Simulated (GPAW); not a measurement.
## CaF2 (Fm-3m): how ε∞ follows the gap

The empty bands of CaF2 (Fm-3m) are shifted up rigidly by Δ, and ε∞ is computed for each shift.

It takes space group Fm-3m (No. 225, cubic). Conventional cell: a = 5.462 Å, b = 5.462 Å, c = 5.462 Å, α = 90.00°, β = 90.00°, γ = 90.00°. Around Ca on site a lie 8 F at 2.37 Å. Around F on site c lie 4 Ca at 2.37 Å.

Method: GPAW 26.7.0, PBE, RPA, k-mesh 10×10×10, local fields up to 70 eV, Lorentzian half width 0.12 eV.

Launch of the response step: `OMP_NUM_THREADS=1 python df.py`. The series took 2.5 min in all, its band step included, on 1 thread of Arm Neoverse V1 (shared host).

```tsv
Δ (eV)	ε∞
0.00	?
0.25	2.139
0.50	2.120
0.75	2.102
1.00	2.084
1.50	2.051
2.00	2.019
3.00	1.963
```

With one effective transition at E₀ and fixed dipole strength, ε∞ − 1 = A/(E₀ + Δ), so 1/(ε∞ − 1) is linear in Δ.

Working, on the rows shown:

| x = Δ (eV) | y = 1/(ε∞ − 1) |
| --- | --- |
| 0.25 | 0.877963 |
| 0.5 | 0.892857 |
| 0.75 | 0.907441 |
| 1 | 0.922509 |
| 1.5 | 0.951475 |
| 2 | 0.981354 |
| 3 | 1.03842 |

Means: x̄ = 1.2857, ȳ = 0.93886. Σ(x − x̄)(y − ȳ) = 0.3245, Σ(x − x̄)² = 5.554. Slope = 0.3245 / 5.554 = 0.05842; intercept = ȳ − slope · x̄ = 0.86375. Turned back into ε∞, the line misses the rows shown by at most 0.00079.

Task: What does the fit predict for the withheld row, and how well does it do?

Result: At x = 0 the line gives y = 0.86375, that is 2.158. The run gave 2.160, so the extrapolation is off by 0.0023, 1.1 % of the range in the table.

Refitted with all rows, the slope is 0.05869 and the intercept 0.86323. These give E₀ = intercept/slope = 14.7 eV, far above the least direct gap of 7.54 eV: most of the screening comes from transitions well over the edge. Over the first step ε∞ falls by 4 % per eV. Excitons are left out; PBE gaps are as a rule too small. The values come from a sum over the points of one k-mesh and carry its error, which grows as the direct gap shrinks. This version of GPAW has incomplete matrix elements in the optical limit, which can lower ε − 1 by up to a tenth where first-row anions or d states rule.

[Logs are printed without paths, hosts, clocks, repeated set-up lines and the standing remarks that a program may print on its own settings, such as how far it seeks lower states.]
